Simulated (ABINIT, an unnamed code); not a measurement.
# Quasiparticle gap of AlP (P6_3mc) in ABINIT, part 2 of 3

Aim: the G0W0 gap of AlP (P6_3mc) on LDA, step by step.

ABINIT 10.8.3.22 (patched build); LDA and many-body steps on it, plane waves. Known limits of the many-body steps: not at the basis limit; coarse k mesh.

So far. Step 2 (Ground state): The gap is indirect, with the least direct gap 0.45 eV higher.

**3. Bands along the symmetry lines**

Level of this step: DFT, LDA, plane waves, norm-conserving pseudopotentials (ABINIT).

The cheap functional maps the bands first; the places of the edges decide which points the dearer methods must see.

The input, run.abi:

```
acell 3*1.0 Angstrom
rprim 
  3.863482788917 0.000000000021 0.000000000000
  -1.931741394477 3.345874242275 0.000000000000
  0.000000000000 0.000000000000 6.341443150000
ntypat 2
znucl 13 15
natom 4
typat 1 1 2 2
xred 
  0.333333333333 0.666666666667 0.000069000000
  0.666666666667 0.333333333333 0.500069000000
  0.333333333333 0.666666666667 0.374931000000
  0.666666666667 0.333333333333 0.874931000000
pp_dirpath "pseudos"
pseudos "Al.upf, P.upf"
ecut 18
iscf -2
irdden 1
kptopt 0
nkpt 75
kpt 
  0.00000000 0.00000000 0.00000000
  0.06250000 0.00000000 0.00000000
  0.12500000 0.00000000 0.00000000
  0.18750000 0.00000000 0.00000000
  0.25000000 0.00000000 0.00000000
  0.31250000 0.00000000 0.00000000
  0.37500000 0.00000000 0.00000000
  0.43750000 0.00000000 0.00000000
  0.50000000 0.00000000 0.00000000
  0.47916667 0.04166667 0.00000000
  0.45833333 0.08333333 0.00000000
  0.43750000 0.12500000 0.00000000
  0.41666666 0.16666666 0.00000000
  0.39583333 0.20833333 0.00000000
  0.37500000 0.25000000 0.00000000
  0.35416666 0.29166666 0.00000000
  0.33333333 0.33333333 0.00000000
  0.29166666 0.29166666 0.00000000
  0.25000000 0.25000000 0.00000000
  0.20833333 0.20833333 0.00000000
  0.16666666 0.16666666 0.00000000
  0.12500000 0.12500000 0.00000000
  0.08333333 0.08333333 0.00000000
  0.04166667 0.04166667 0.00000000
  0.00000000 0.00000000 0.00000000
  0.00000000 0.00000000 0.06250000
  0.00000000 0.00000000 0.12500000
  0.00000000 0.00000000 0.18750000
  0.00000000 0.00000000 0.25000000
  0.00000000 0.00000000 0.31250000
  0.00000000 0.00000000 0.37500000
  0.00000000 0.00000000 0.43750000
  0.00000000 0.00000000 0.50000000
  0.06250000 0.00000000 0.50000000
  0.12500000 0.00000000 0.50000000
  0.18750000 0.00000000 0.50000000
  0.25000000 0.00000000 0.50000000
  0.31250000 0.00000000 0.50000000
  0.37500000 0.00000000 0.50000000
  0.43750000 0.00000000 0.50000000
  0.50000000 0.00000000 0.50000000
  0.47916667 0.04166667 0.50000000
  0.45833333 0.08333333 0.50000000
  0.43750000 0.12500000 0.50000000
  0.41666666 0.16666666 0.50000000
  0.39583333 0.20833333 0.50000000
  0.37500000 0.25000000 0.50000000
  0.35416666 0.29166666 0.50000000
  0.33333333 0.33333333 0.50000000
  0.29166666 0.29166666 0.50000000
  0.25000000 0.25000000 0.50000000
  0.20833333 0.20833333 0.50000000
  0.16666666 0.16666666 0.50000000
  0.12500000 0.12500000 0.50000000
  0.08333333 0.08333333 0.50000000
  0.04166667 0.04166667 0.50000000
  0.00000000 0.00000000 0.50000000
  0.50000000 0.00000000 0.50000000
  0.50000000 0.00000000 0.43750000
  0.50000000 0.00000000 0.37500000
  0.50000000 0.00000000 0.31250000
  0.50000000 0.00000000 0.25000000
  0.50000000 0.00000000 0.18750000
  0.50000000 0.00000000 0.12500000
  0.50000000 0.00000000 0.06250000
  0.50000000 -0.00000000 0.00000000
  0.33333333 0.33333333 0.50000000
  0.33333333 0.33333333 0.43750000
  0.33333333 0.33333333 0.37500000
  0.33333333 0.33333333 0.31250000
  0.33333333 0.33333333 0.25000000
  0.33333333 0.33333333 0.18750000
  0.33333333 0.33333333 0.12500000
  0.33333333 0.33333333 0.06250000
  0.33333333 0.33333333 0.00000000
istwfk *1
nband 15
nbdbuf 2
tolwfr 1e-08
nstep 40
prtwf 0
prtvol 0
indata_prefix "in"
outdata_prefix "out"
tmpdata_prefix "tmp"
```

Command:

```console
$ abinit run.abi > log
```

Numbers of over 12 decimals in the logs are rounded to 6 here.

Log:

```text
.Version 10.8.3.22 of ABINIT. v10.8.2 released Aug 2026.

 Symmetries : space group P6_3 m c (#186); Bravais hP (primitive hexag.)
[... echo of the input left out ...]
== DATASET  1 ==================================================================
-   mpi_nproc: 1, omp_nthreads: -1 (-1 if OMP is not activated)

--- !DatasetInfo
iteration_state: {dtset: 1, }
dimensions: {natom: 4, nkpt: 75, mband: 15, nsppol: 1, nspinor: 1, nspden: 1, mpw: 2045, }
cutoff_energies: {ecut:  18.0, pawecutdg:  -1.0, }
electrons: {nelect:   1.60000000E+01, charge:   0.00000000E+00, occopt:   1.00000000E+00, tsmear:   1.00000000E-02, }

 Real(R)+Recip(G) space primitive vectors, cartesian coordinates (Bohr,Bohr^-1):
 R(1)=  7.3009244  0.0000000  0.0000000  G(1)=  0.1369690  0.0790791  0.0000000
 R(2)= -3.6504622  6.3227860  0.0000000  G(2)=  0.0000000  0.1581581  0.0000000
 R(3)=  0.0000000  0.0000000 11.9835908  G(3)=  0.0000000  0.0000000  0.0834474
 Unit cell volume ucvol=  5.5318870E+02 bohr^3
 Angles (23,13,12)=  9.00000000E+01  9.00000000E+01  1.20000000E+02 degrees

 getcut: wavevector=  0.0000  0.0000  0.0000  ngfft=  30  30  48
         ecut(hartree)=     18.000   => boxcut(ratio)=   2.09726

--- Pseudopotential description ------------------------------------------------
- Al Generated using ONCVPSP code by D. R. Hamann
- 13.00000   3.00000  180309                  znucl, zion, pspdat
12 -1012 2 -1 1854                            pspcod,pspxc,lmax,lloc,mmax
     nproj     2     2     2
  pspatm : epsatm=    0.57439143
         --- l  ekb(1:nproj) -->
             0    5.725870    0.726131
             1    6.190420    0.914022
             2   -4.229503   -0.925599
 pspatm: atomic psp has been read  and splines computed

- P Generated using ONCVPSP code by D. R. Hamann
- 15.00000   5.00000  180309                  znucl, zion, pspdat
12 -1012 2 -1 1298                            pspcod,pspxc,lmax,lloc,mmax
     nproj     2     2     2
  pspatm : epsatm=    7.03163270
         --- l  ekb(1:nproj) -->
[...]
pspatm: atomic psp has been read  and splines computed

--------------------------------------------------------------------------------

================================================================================
 prteigrs : about to open file out_EIG
 Non-SCF case, kpt    1 (  0.00000  0.00000  0.00000), residuals and eigenvalues=
  3.92E-09  4.94E-09  3.24E-09  3.22E-09  7.61E-09  2.46E-09  4.23E-09  7.47E-09
  5.73E-09  4.76E-09  5.08E-09  5.87E-09  3.69E-09  3.87E-07  8.69E-06
 -2.7416E-01 -2.1250E-01 -5.6472E-02  1.1733E-01  1.1733E-01  1.4737E-01
  1.5160E-01  1.5160E-01  2.3453E-01  2.6361E-01  3.0418E-01  3.0418E-01
[...]
Non-SCF case, kpt    2 (  0.06250  0.00000  0.00000), residuals and eigenvalues=
  9.52E-09  3.89E-09  3.92E-09  7.70E-09  2.31E-09  3.15E-09  8.28E-09  8.54E-09
[...]
Non-SCF case, kpt   74 (  0.33333  0.33333  0.06250), residuals and eigenvalues=
[...]
Non-SCF case, kpt   75 (  0.33333  0.33333  0.00000), residuals and eigenvalues=
[...]
-1.9496E-01 -1.9496E-01 -2.0085E-02 -2.0085E-02 -7.3209E-04  5.5162E-02
  5.5162E-02  6.1279E-02  2.2885E-01  3.7239E-01  3.7239E-01  3.7427E-01
[...]
--- !ResultsGS
iteration_state: {dtset: 1, }
comment   : Summary of ground state results
lattice_vectors:
- [  7.3009244,   0.0000000,   0.0000000, ]
- [ -3.6504622,   6.3227860,   0.0000000, ]
- [  0.0000000,   0.0000000,  11.9835908, ]
lattice_lengths: [   7.30092,    7.30092,   11.98359, ]
lattice_angles: [ 90.000,  90.000, 120.000, ] # degrees, (23, 13, 12)
lattice_volume:   5.5318870E+02
convergence: {deltae:  0.000E+00, res2:  0.000E+00, residm:  9.994E-09, diffor:  0.000E+00, }
etotal    :  -1.87230185E+01
entropy   :   0.00000000E+00
fermie    :   1.51598032E-01
cartesian_stress_tensor: null
pressure_GPa: null
xred      :
- [  3.3333E-01,   6.6667E-01,   6.9000E-05, Al]
- [  6.6667E-01,   3.3333E-01,   5.0007E-01, Al]
- [  3.3333E-01,   6.6667E-01,   3.7493E-01,  P]
- [  6.6667E-01,   3.3333E-01,   8.7493E-01,  P]
cartesian_forces: null
force_length_stats: {min: null, max: null, mean: null, }

 Integrated electronic density in atomic spheres:
 ------------------------------------------------
 Atom  Sphere_radius  Integrated_density
[...]
================================================================================

 ----iterations are completed or convergence reached----

 Mean square residual over all n,k,spin=   57.390E-10; max=  99.942E-10
 reduced coordinates (array xred) for    4 atoms
[...]
0.333333333333      0.666666666667      0.374931000000
       0.666666666667      0.333333333333      0.874931000000

 cartesian coordinates (angstrom) at end:
    1     -1.233e-11     2.230583     0.00043756
    2      1.931741     1.115291     3.171159
    3     -1.233e-11     2.230583     2.377604
    4      1.931741     1.115291     5.548325
 length scales=  1.889726125908  1.889726125908  1.889726125908 bohr
              =  1.000000000000  1.000000000000  1.000000000000 angstroms
 prteigrs : about to open file out_EIG
 Eigenvalues (hartree) for nkpt=  75  k points:
 kpt#   1, nband= 15, wtk=  1.00000, kpt=  0.0000  0.0000  0.0000 (reduced coord)
[...]
kpt#   2, nband= 15, wtk=  1.00000, kpt=  0.0625  0.0000  0.0000 (reduced coord)
[...]
kpt#   3, nband= 15, wtk=  1.00000, kpt=  0.1250  0.0000  0.0000 (reduced coord)
[...]
kpt#  74, nband= 15, wtk=  1.00000, kpt=  0.3333  0.3333  0.0625 (reduced coord)
  -0.19489   -0.19489   -0.02131   -0.02131   -0.00033    0.05719    0.05719    0.06027
   0.23076    0.36062    0.36062    0.37422    0.39341    0.39341    0.43507
 kpt#  75, nband= 15, wtk=  1.00000, kpt=  0.3333  0.3333  0.0000 (reduced coord)
  -0.19496   -0.19496   -0.02009   -0.02009   -0.00073    0.05516    0.05516    0.06128
   0.22885    0.37239    0.37239    0.37427    0.38796    0.38796    0.42825

== END DATASET(S) ==============================================================
================================================================================

 -outvars: echo values of variables after computation  --------
            nband          15
             nkpt          75
          spgroup         186
 [... the other variables as echoed above ...]

 Calculation completed.
```

Numbers from this step:

```yaml
gap: 1.808 eV
k_of_the_valence_top: 0, 0, 0
k_of_the_conduction_bottom: 0.5, 0, 0
least_direct_gap: 2.257 eV
```

The gap is 1.808 eV, as in the run before at this level.

Electronic bands along the path, in eV, zero at the top of the highest filled band; v1 is the highest filled band, c1 the lowest empty one:

```
    point     v4     v3     v2     v1    c1    c2    c3    c4
        Γ  -0.93  -0.12   0.00   0.00  2.26  3.05  4.15  4.15
  halfway  -2.50  -1.69  -0.74  -0.45  2.52  3.97  4.36  4.91
        M  -3.54  -2.20  -2.07  -0.86  1.81  3.27  3.87  4.65
  halfway  -3.55  -2.95  -2.16  -1.75  2.66  3.43  5.02  5.29
        K  -4.15  -2.62  -2.62  -2.46  2.10  6.01  6.01  6.06
  halfway  -3.04  -2.15  -1.00  -0.89  3.61  3.92  4.49  4.58
        Γ  -0.93  -0.12   0.00   0.00  2.26  3.05  4.15  4.15
  halfway  -0.82  -0.82  -0.16  -0.16  2.47  3.73  4.26  4.26
        A  -0.51  -0.51  -0.51  -0.51  3.08  3.08  4.67  4.67
  halfway  -1.97  -1.97  -1.17  -1.17  2.91  2.91  4.68  4.68
        L  -1.67  -1.67  -1.64  -1.64  2.17  2.17  3.18  3.18
  halfway  -2.76  -2.76  -1.36  -1.36  2.75  2.75  4.18  4.18
        H  -3.49  -3.49  -1.24  -1.24  2.99  2.99  4.60  4.60
  halfway  -1.97  -1.97  -1.68  -1.68  3.55  3.55  4.82  4.82
        A  -0.51  -0.51  -0.51  -0.51  3.08  3.08  4.67  4.67
jump to L  -1.67  -1.67  -1.64  -1.64  2.17  2.17  3.18  3.18
  halfway  -2.85  -2.05  -1.55  -1.13  2.02  2.19  3.98  4.58
        M  -3.54  -2.20  -2.07  -0.86  1.81  3.27  3.87  4.65
jump to H  -3.49  -3.49  -1.24  -1.24  2.99  2.99  4.60  4.60
  halfway  -3.97  -2.83  -1.94  -1.94  2.86  4.12  4.12  5.95
        K  -4.15  -2.62  -2.62  -2.46  2.10  6.01  6.01  6.06
```

**4. Empty states on the mesh, 3×3×2 mesh, 70 bands**

The sums over transitions need many empty states on a uniform mesh; this step solves for them.

The input, run.abi:

```
acell 3*1.0 Angstrom
rprim 
  3.863482788917 0.000000000021 0.000000000000
  -1.931741394477 3.345874242275 0.000000000000
  0.000000000000 0.000000000000 6.341443150000
ntypat 2
znucl 13 15
natom 4
typat 1 1 2 2
xred 
  0.333333333333 0.666666666667 0.000069000000
  0.666666666667 0.333333333333 0.500069000000
  0.333333333333 0.666666666667 0.374931000000
  0.666666666667 0.333333333333 0.874931000000
pp_dirpath "pseudos"
pseudos "Al.upf, P.upf"
ecut 18
ngkpt 3 3 2
nshiftk 1
shiftk 0 0 0
kptopt 1
chksymbreak 0
iscf -2
irdden 1
istwfk *1
nband 70
nbdbuf 6
tolwfr 1e-09
nstep 60
prtvol 0
indata_prefix "in"
outdata_prefix "out"
tmpdata_prefix "tmp"
```

Command:

```console
$ abinit run.abi > log
```

Log:

```text
.Version 10.8.3.22 of ABINIT. v10.8.2 released Aug 2026.

 Symmetries : space group P6_3 m c (#186); Bravais hP (primitive hexag.)
[... echo of the input left out ...]
== DATASET  1 ==================================================================
-   mpi_nproc: 1, omp_nthreads: -1 (-1 if OMP is not activated)

--- !DatasetInfo
iteration_state: {dtset: 1, }
dimensions: {natom: 4, nkpt: 6, mband: 70, nsppol: 1, nspinor: 1, nspden: 1, mpw: 2040, }
cutoff_energies: {ecut:  18.0, pawecutdg:  -1.0, }
electrons: {nelect:   1.60000000E+01, charge:   0.00000000E+00, occopt:   1.00000000E+00, tsmear:   1.00000000E-02, }

 Real(R)+Recip(G) space primitive vectors, cartesian coordinates (Bohr,Bohr^-1):
 R(1)=  7.3009244  0.0000000  0.0000000  G(1)=  0.1369690  0.0790791  0.0000000
 R(2)= -3.6504622  6.3227860  0.0000000  G(2)=  0.0000000  0.1581581  0.0000000
 R(3)=  0.0000000  0.0000000 11.9835908  G(3)=  0.0000000  0.0000000  0.0834474
 Unit cell volume ucvol=  5.5318870E+02 bohr^3
 Angles (23,13,12)=  9.00000000E+01  9.00000000E+01  1.20000000E+02 degrees

 getcut: wavevector=  0.0000  0.0000  0.0000  ngfft=  30  30  48
         ecut(hartree)=     18.000   => boxcut(ratio)=   2.09726

--- Pseudopotential description ------------------------------------------------
- Al Generated using ONCVPSP code by D. R. Hamann
- 13.00000   3.00000  180309                  znucl, zion, pspdat
12 -1012 2 -1 1854                            pspcod,pspxc,lmax,lloc,mmax
     nproj     2     2     2
  pspatm : epsatm=    0.57439143
         --- l  ekb(1:nproj) -->
             0    5.725870    0.726131
             1    6.190420    0.914022
             2   -4.229503   -0.925599
 pspatm: atomic psp has been read  and splines computed

- P Generated using ONCVPSP code by D. R. Hamann
- 15.00000   5.00000  180309                  znucl, zion, pspdat
12 -1012 2 -1 1298                            pspcod,pspxc,lmax,lloc,mmax
     nproj     2     2     2
  pspatm : epsatm=    7.03163270
         --- l  ekb(1:nproj) -->
[...]
pspatm: atomic psp has been read  and splines computed

--------------------------------------------------------------------------------

================================================================================
 prteigrs : about to open file out_EIG
 Non-SCF case, kpt    1 (  0.00000  0.00000  0.00000), residuals and eigenvalues=
  5.94E-11  8.10E-10  3.17E-10  1.30E-10  5.91E-10  1.03E-10  7.10E-11  2.34E-10
  1.43E-10  1.82E-10  9.25E-11  7.86E-10  2.41E-10  1.09E-10  1.89E-10  1.03E-10
  3.38E-10  2.52E-10  2.11E-10  1.37E-10  2.18E-10  2.17E-10  2.20E-10  9.10E-11
[...]
7.47E-10  1.00E-06  9.28E-10  1.11E-06  1.96E-05  5.57E-05
 -2.7416E-01 -2.1250E-01 -5.6472E-02  1.1733E-01  1.1733E-01  1.4737E-01
  1.5160E-01  1.5160E-01  2.3453E-01  2.6361E-01  3.0418E-01  3.0418E-01
[...]
1.4983E+00  1.4983E+00  1.5141E+00  1.5259E+00  1.5629E+00  1.5629E+00
  1.5751E+00  1.5751E+00  1.5919E+00  1.6014E+00
 prteigrs : prtvol=0 or 1, do not print more k-points.

--- !ResultsGS
iteration_state: {dtset: 1, }
comment   : Summary of ground state results
lattice_vectors:
- [  7.3009244,   0.0000000,   0.0000000, ]
- [ -3.6504622,   6.3227860,   0.0000000, ]
- [  0.0000000,   0.0000000,  11.9835908, ]
lattice_lengths: [   7.30092,    7.30092,   11.98359, ]
lattice_angles: [ 90.000,  90.000, 120.000, ] # degrees, (23, 13, 12)
lattice_volume:   5.5318870E+02
convergence: {deltae:  0.000E+00, res2:  0.000E+00, residm:  9.998E-10, diffor:  0.000E+00, }
etotal    :  -1.87230185E+01
entropy   :   0.00000000E+00
fermie    :   1.51598032E-01
cartesian_stress_tensor: null
pressure_GPa: null
xred      :
- [  3.3333E-01,   6.6667E-01,   6.9000E-05, Al]
- [  6.6667E-01,   3.3333E-01,   5.0007E-01, Al]
- [  3.3333E-01,   6.6667E-01,   3.7493E-01,  P]
- [  6.6667E-01,   3.3333E-01,   8.7493E-01,  P]
cartesian_forces: null
force_length_stats: {min: null, max: null, mean: null, }

 Integrated electronic density in atomic spheres:
 ------------------------------------------------
 Atom  Sphere_radius  Integrated_density
[...]
================================================================================

 ----iterations are completed or convergence reached----

 Mean square residual over all n,k,spin=   44.122E-11; max=  99.983E-11
 reduced coordinates (array xred) for    4 atoms
[...]
0.333333333333      0.666666666667      0.374931000000
       0.666666666667      0.333333333333      0.874931000000

 cartesian coordinates (angstrom) at end:
    1     -1.233e-11     2.230583     0.00043756
    2      1.931741     1.115291     3.171159
    3     -1.233e-11     2.230583     2.377604
    4      1.931741     1.115291     5.548325
 length scales=  1.889726125908  1.889726125908  1.889726125908 bohr
              =  1.000000000000  1.000000000000  1.000000000000 angstroms
 prteigrs : about to open file out_EIG
 Eigenvalues (hartree) for nkpt=   6  k points:
 kpt#   1, nband= 70, wtk=  0.05556, kpt=  0.0000  0.0000  0.0000 (reduced coord)
[...]
1.24499    1.26192    1.32859    1.33606    1.33606    1.34573    1.34573    1.36390
   1.41208    1.41208    1.47496    1.47496    1.49832    1.49832    1.51409    1.52585
   1.56287    1.56288    1.57515    1.57515    1.59194    1.60141
 prteigrs : prtvol=0 or 1, do not print more k-points.

== END DATASET(S) ==============================================================
================================================================================

 -outvars: echo values of variables after computation  --------
            nband          70
             nkpt           6
          spgroup         186
 [... the other variables as echoed above ...]

 Calculation completed.
```

This step gave:

```
gap                                                           : 2.102 eV
k of the valence top                                          : 0, 0, 0
k of the conduction bottom                                    : 0.3333, 0.3333, 0
least direct gap                                              : 2.257 eV
k points computed                                             : 6
lowest point of the top converged band, above the valence top : 35.54 eV
```

On this mesh the gap is 2.102 eV. The earlier step found 1.808 eV, so this mesh misses an edge.

(Part 2 of 3 ends here.)

[Paths, hosts, dates, memory and timing lines, banners, echoed tables and standing remarks are left out of the program output.]

[Logs are printed without paths, hosts, clocks, repeated set-up lines and the standing remarks that a program may print on its own settings, such as how far it seeks lower states.]

[Runs of the session that timed out or met a known fault of the program may be left out.]

[Hosts, paths, dates, database ids (printed as entryN), source tags and the programs' standing remarks are cut or masked in the printed files.]

[G0W0 gaps are taken among the corrected bands and points alone; a level outside them can change the order at an edge.]

[Where the unnamed code stands beside ABINIT at settings called matched, ABINIT's density can come from a denser mesh and the files from another edition; pairs whose starting gaps differed by over 0.03 eV were left out, so agreement reads better than it is.]
